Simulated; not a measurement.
# The substitutional impurity Te_Si in ThSiO4 (I4_1/amd) at charge 0, part 2 of 3

Wanted: the geometry of Te_Si at charge 0 in ThSiO4 (I4_1/amd), and the states that it brings. We take a cell of 48 host atoms with 1 Si taken out and 1 Te put in.

Plane-wave PAW DFT, PBEsol; relaxation and single points of a defect supercell.

So far: The structure; Relaxation, PBEsol.

### 3. Single point

Level of this step: plane-wave PAW DFT, PBEsol; single point of a neutral defect supercell on the structure relaxed with PBEsol.

This run also reports how far each state near the gap is spread.

q0.point/input.yaml

```yaml
crystal:
  checkpoint: "../q0.relax.run"
  host: checkpoint
basis:
  ecutwfc: 420
  xc_grid: 2
hamiltonian:
  xc: pbesol
kpoints:
  mp_grid: { grid: [1, 1, 1], shift: [0.25, 0.25, 0.25] }
scf:
  occupations: { method: fixed }
  max_iter: 60
output:
  forces: true
  eigenvalues: true
  charged_corrections:
    epsilon: [3.7, 3.7, 3.93]
    static_epsilon: [13.47, 13.47, 11.97]
    defect_position: [0.5, 0.5, 0.5]
  eigenstates: { localisation: true }
  populations: true
  band_densities: [{ bands: [v1, v1] }, { bands: [c1, c1] }]
  write_density: true
  write_potential: true
  volumetric_format: npy
  elf: true
checkpoint:
  read: "../q0.relax.run"
  write: "../q0.point.run"
  compress: false
  write_wavefunctions: false
  write_every: 100000
```

Started as:

```console
> dft run input.yaml --threads 4 --pin off --max-ram 7536MiB --backend cpu --events-out ev --progress --plain --runs-dir out
```

Numbers of over 12 decimals in the logs are rounded to 6 here.

Log:

```text
[...]
crystal.checkpoint: the structure is that of <dir>, a `relax` run, at its step 11: its result, under pbesol at a charge of 0 e; 48 atoms read, 0 with a starting moment; crystal.structure_sha256 for this input is
Th: projections on atomic orbitals take those of the free atom [Xe 4f14 5d10] 5f0 6s2 6p6 6d2 7s2, of charge +0.00 (hamiltonian.pseudopotentials.projection_atoms); [...]
[...]
Crystal: 48 atoms, lattice volume = 640.664 Å³
Basis set: ecut = 420 eV, 12505 PW (Γ), exchange–correlation on 128×128×144 points (8 copies of the dense FFT grid, shifted against one another)
Bands: 214, of which v1, the nominal top of the filled ones, is band 166 counted from 1 (165 counted from 0)
Symmetry: 1 space group operations
[...]
k-points: 1
[...]
SCF iter   1: F=—  HF=-133722.865332 eV  |F-HF|=—  |Δ(HF+E_count)|=         —  Δρ=3.57e-6  dr2=9.39e-8  ethr=8.94e-11  ⟨swp⟩=3.0  Hψ=523  notcnv=0
[...]
SCF iter   2: F=-133722.865332 eV  HF=-133722.865332 eV  |F-HF|=8.64e-9  |Δ(HF+E_count)|=   1.10e-8  Δρ=2.05e-6  dr2=3.58e-8  ethr=2.83e-11  ⟨swp⟩=9.0  Hψ=1311  notcnv=0
SCF 1 converged in 2 iterations: F = -133722.865332 eV  dr2 = 3.58e-8
[...]
SCF converged after 2 iterations
Free energy (F): -133722.865332 eV
[...]
Internal energy: -133722.865332 eV  (E = F + TS)
E sigma→0 (E₀):  -133722.865332 eV
Fermi energy:    8.835937 eV
[...]
--- Forces (eV/Å), atoms counted from 1 ---
  atom   1  Th     0.00017884    -0.00032630    -0.00012961
  atom   2  Th    -0.00283148    -0.00196972     0.00091624
  [... 1 atom left out ...]
  atom   4  Th     0.00135427     0.00378238     0.00134068
  [... 6 atoms left out ...]
  atom  11  Te    -0.00101453     0.00037794    -0.00190613
  [... 6 atoms left out ...]
  atom  18  O     -0.00028473     0.00034162     0.00156812
  [... 5 atoms left out ...]
  atom  24  O     -0.00054698     0.00021301    -0.00053685
  [... 2 atoms left out ...]
  atom  27  O      0.00098392    -0.00037344    -0.00018743
  [... 3 atoms left out ...]
  atom  31  O     -0.00115324     0.00013016    -0.00011233
  [... 2 atoms left out ...]
  atom  34  O      0.00143747     0.00107513    -0.00030829
  [... 6 atoms left out ...]
  atom  41  O      0.00102630    -0.00081199     0.00156191
  [... 5 atoms left out ...]
  atom  47  O     -0.00102107    -0.00084067    -0.00089321
  [... 1 atom left out ...]
  max |Σ_I F_I| component: 1.71e-5 eV/Å
--- Band table (eV) ---
[...]
--- Löwdin populations: 48 sites ---
  site symbol       q [e]
     0     Th     10.8151
     1     Th     10.8931
  [... 1 atom left out ...]
     3     Th     10.8931
  [... 6 atoms left out ...]
    10     Te     14.0381
  [... 6 atoms left out ...]
    17      O      6.5930
  [... 5 atoms left out ...]
    23      O      6.6089
  [... 2 atoms left out ...]
    26      O      6.6539
  [... 3 atoms left out ...]
    30      O      6.6437
  [... 2 atoms left out ...]
    33      O      6.5930
  [... 6 atoms left out ...]
    40      O      6.6539
  [... 5 atoms left out ...]
    46      O      6.6437
  [... 1 atom left out ...]
  spilling = 0.007074 (of n_electrons = 332.000000)
--- Band densities, each state counted as filled ---
  window                                       electrons  max residual (eV)  cut levels
  bands: [v1, v1]                               2.000000             1.2e-9           0
  bands: [c1, c1]                               2.000000             2.3e-4           0
```

The job ended after 7.6 s (4 threads of Arm Neoverse V1, shared host; peak memory 1.1 GiB).

From eigenstates.tsv, first k-point; energies on the run's zero. The participation number counts the atoms that a state is spread over, of 48; bands count from 0.

| spin | band | energy (eV) | occupation | participation | largest share on | share |
| --- | --- | --- | --- | --- | --- | --- |
| both | 160 | 7.678 | 2.00 | 29.8 | O25 | 0.07 |
| both | 161 | 7.740 | 2.00 | 32.1 | O26 | 0.05 |
| both | 162 | 7.784 | 2.00 | 32.8 | O35 | 0.04 |
| both | 163 | 7.855 | 2.00 | 28.8 | O34 | 0.06 |
| both | 164 | 7.885 | 2.00 | 30.7 | O25 | 0.05 |
| both | 165 | 8.836 | 2.00 | 5.7 | O34 | 0.25 |
| both | 166 | 12.229 | 0.00 | 6.5 | Te11 | 0.35 |
| both | 167 | 12.944 | 0.00 | 11.7 | Te11 | 0.17 |
| both | 168 | 13.206 | 0.00 | 15.8 | Th4 | 0.12 |
| both | 169 | 13.287 | 0.00 | 13.7 | Th7 | 0.11 |
| both | 170 | 13.324 | 0.00 | 10.0 | Th7 | 0.19 |

Under PBEsol at one point at (¼, ¼, ¼), the highest filled state is spread over 6 of 48 atoms, and the lowest empty one, 3.39 eV above it, is spread over 6 of 48 atoms.

Valence electrons by atom (Löwdin), nearest atoms first, with the excess over far atoms of the same element, which can also hold differences between inequivalent host sites (the log counts sites from 0):

| atom | distance from the centre (Å) | electrons | excess |
| --- | --- | --- | --- |
| Te11 | 0.52 | 14.038 | - |
| O47 | 1.61 | 6.644 | 0.009 |
| O31 | 1.63 | 6.644 | 0.008 |
| O18 | 2.10 | 6.593 | -0.042 |
| O34 | 2.11 | 6.593 | -0.042 |
| Th2 | 3.25 | 10.893 | 0.056 |
| Th4 | 3.25 | 10.893 | 0.056 |
| O41 | 3.45 | 6.654 | 0.019 |

Smooth density of the highest filled band in the ac plane at fractional y = 0.500, through the centre, with atoms of Th and Te and O within 0.45 Å of it.

Ten steps, logarithmic in the rise over the least value, from '_' (0.00 Å⁻³) to '@' (0.58 Å⁻³), each cell a mean:
```
______________________________________________________
______________________________________________________
______________________________________________________
______________________________________________________
______________________________________________________
______________________________________________________
________________....__________________________________
______________..::::::________________________________
______________..--====--..____________________________
____________..__..==++==::..__________________________
__________..--==--::====::::..________________________
____________--##%%**::====::..____________..::..______
________......**@@@@**::--::..______________::::::::..
..______..::::::**%%**--....____________________::==::
..________..::::..::--::______::----______________::::
______________....____________::++**====::____________
________________________________::==++**==::__________
______________________________________----::..________
__________..____________________________......________
__________..__________________________________________
______________________________________________________
______________________________________________________
______________________________________________________
______________________________________________________
```
Columns run along a (9.5 Å), rows up along c (10.1 Å). Atoms in or near the plane, at fractional coordinates: Th at (0.50, 0.00), Te at (0.45, 0.50), O at (0.88, 0.44), O at (0.66, 0.32), O at (0.32, 0.48), O at (0.13, 0.86).

Smooth density of the lowest empty band in the ac plane at fractional y = 0.500, through the centre, with atoms of Th and Te and O within 0.45 Å of it.

Values in Å⁻³, 13 rows by 16 columns, each cell a mean:
```
0.00 0.00 0.00 0.00 0.00 0.00 0.00 0.00 0.00 0.00 0.00 0.00 0.00 0.00 0.00 0.00
0.00 0.00 0.02 0.00 0.00 0.00 0.00 0.00 0.00 0.00 0.00 0.00 0.00 0.00 0.00 0.00
0.00 0.00 0.04 0.01 0.00 0.01 0.00 0.00 0.00 0.00 0.00 0.00 0.00 0.00 0.00 0.00
0.00 0.00 0.00 0.01 0.03 0.04 0.02 0.01 0.00 0.00 0.00 0.00 0.00 0.00 0.00 0.00
0.00 0.00 0.00 0.01 0.06 0.14 0.14 0.05 0.01 0.00 0.00 0.00 0.00 0.00 0.00 0.00
0.00 0.00 0.00 0.00 0.01 0.07 0.11 0.07 0.02 0.00 0.00 0.00 0.00 0.00 0.00 0.00
0.00 0.00 0.00 0.00 0.00 0.00 0.01 0.02 0.01 0.00 0.00 0.00 0.00 0.00 0.00 0.00
0.00 0.00 0.00 0.00 0.01 0.03 0.00 0.03 0.02 0.02 0.03 0.00 0.00 0.00 0.00 0.00
0.00 0.00 0.00 0.00 0.01 0.01 0.00 0.00 0.00 0.04 0.14 0.06 0.01 0.00 0.00 0.00
0.00 0.00 0.00 0.00 0.00 0.00 0.00 0.00 0.00 0.00 0.00 0.05 0.03 0.01 0.00 0.00
0.00 0.00 0.00 0.00 0.00 0.00 0.00 0.00 0.00 0.00 0.00 0.00 0.01 0.01 0.00 0.00
0.00 0.00 0.00 0.00 0.00 0.00 0.00 0.00 0.00 0.00 0.00 0.00 0.01 0.00 0.00 0.00
0.00 0.00 0.00 0.00 0.00 0.00 0.00 0.00 0.00 0.00 0.00 0.00 0.00 0.00 0.00 0.00
```
Columns run along a (9.5 Å), rows up along c (10.1 Å). Atoms in or near the plane, at fractional coordinates: Th at (0.50, 0.00), Te at (0.45, 0.50), O at (0.88, 0.44), O at (0.66, 0.32), O at (0.32, 0.48), O at (0.13, 0.86).

ELF in the ac plane at fractional y = 0.500, through the centre, with atoms of Th and Te and O within 0.45 Å of it. It is the smooth field of the valence electrons, not physical close to the nuclei.

Values, 13 rows by 16 columns, each cell a mean:
```
0.32 0.48 0.38 0.22 0.49 0.51 0.33 0.66 0.37 0.74 0.43 0.60 0.83 0.64 0.19 0.10
0.62 0.77 0.76 0.50 0.22 0.49 0.40 0.19 0.49 0.53 0.26 0.16 0.59 0.72 0.38 0.08
0.26 0.72 0.78 0.72 0.22 0.07 0.12 0.04 0.05 0.27 0.42 0.26 0.07 0.15 0.11 0.02
0.03 0.14 0.38 0.38 0.13 0.07 0.07 0.03 0.02 0.19 0.56 0.58 0.25 0.04 0.04 0.05
0.24 0.06 0.04 0.08 0.12 0.32 0.31 0.20 0.07 0.03 0.09 0.22 0.22 0.14 0.17 0.32
0.29 0.13 0.10 0.48 0.45 0.34 0.31 0.21 0.24 0.11 0.04 0.06 0.38 0.59 0.36 0.23
0.15 0.45 0.35 0.45 0.80 0.67 0.37 0.16 0.24 0.23 0.10 0.04 0.48 0.79 0.71 0.44
0.28 0.47 0.76 0.46 0.54 0.79 0.64 0.27 0.31 0.59 0.63 0.38 0.15 0.64 0.76 0.79
0.23 0.11 0.34 0.37 0.13 0.28 0.38 0.13 0.16 0.70 0.59 0.75 0.48 0.11 0.40 0.55
0.03 0.14 0.62 0.69 0.44 0.09 0.03 0.02 0.02 0.28 0.71 0.74 0.56 0.10 0.03 0.04
0.09 0.04 0.42 0.77 0.78 0.31 0.08 0.06 0.03 0.03 0.08 0.18 0.26 0.19 0.10 0.19
0.37 0.11 0.03 0.19 0.32 0.22 0.61 0.69 0.47 0.09 0.05 0.10 0.52 0.74 0.45 0.28
0.18 0.19 0.08 0.11 0.17 0.15 0.71 0.34 0.39 0.62 0.20 0.53 0.42 0.48 0.57 0.20
```
Columns run along a (9.5 Å), rows up along c (10.1 Å). Atoms in or near the plane, at fractional coordinates: Th at (0.50, 0.00), Te at (0.45, 0.50), O at (0.88, 0.44), O at (0.66, 0.32), O at (0.32, 0.48), O at (0.13, 0.86).

[end of part 2 of 3]

[Logs are printed without paths, hosts, clocks, repeated set-up lines and the standing remarks that a program may print on its own settings, such as how far it seeks lower states.]

[Hosts, paths, dates, database ids (printed as entryN), source tags and the programs' standing remarks are cut or masked in the printed files.]

[A defect's name tells the site on which it was built; relaxed atoms can leave that site.]

[For some hosts the program warned that the k-mesh of the response run may be too coarse for force constants and the static dielectric constant; such warnings are not shown here.]
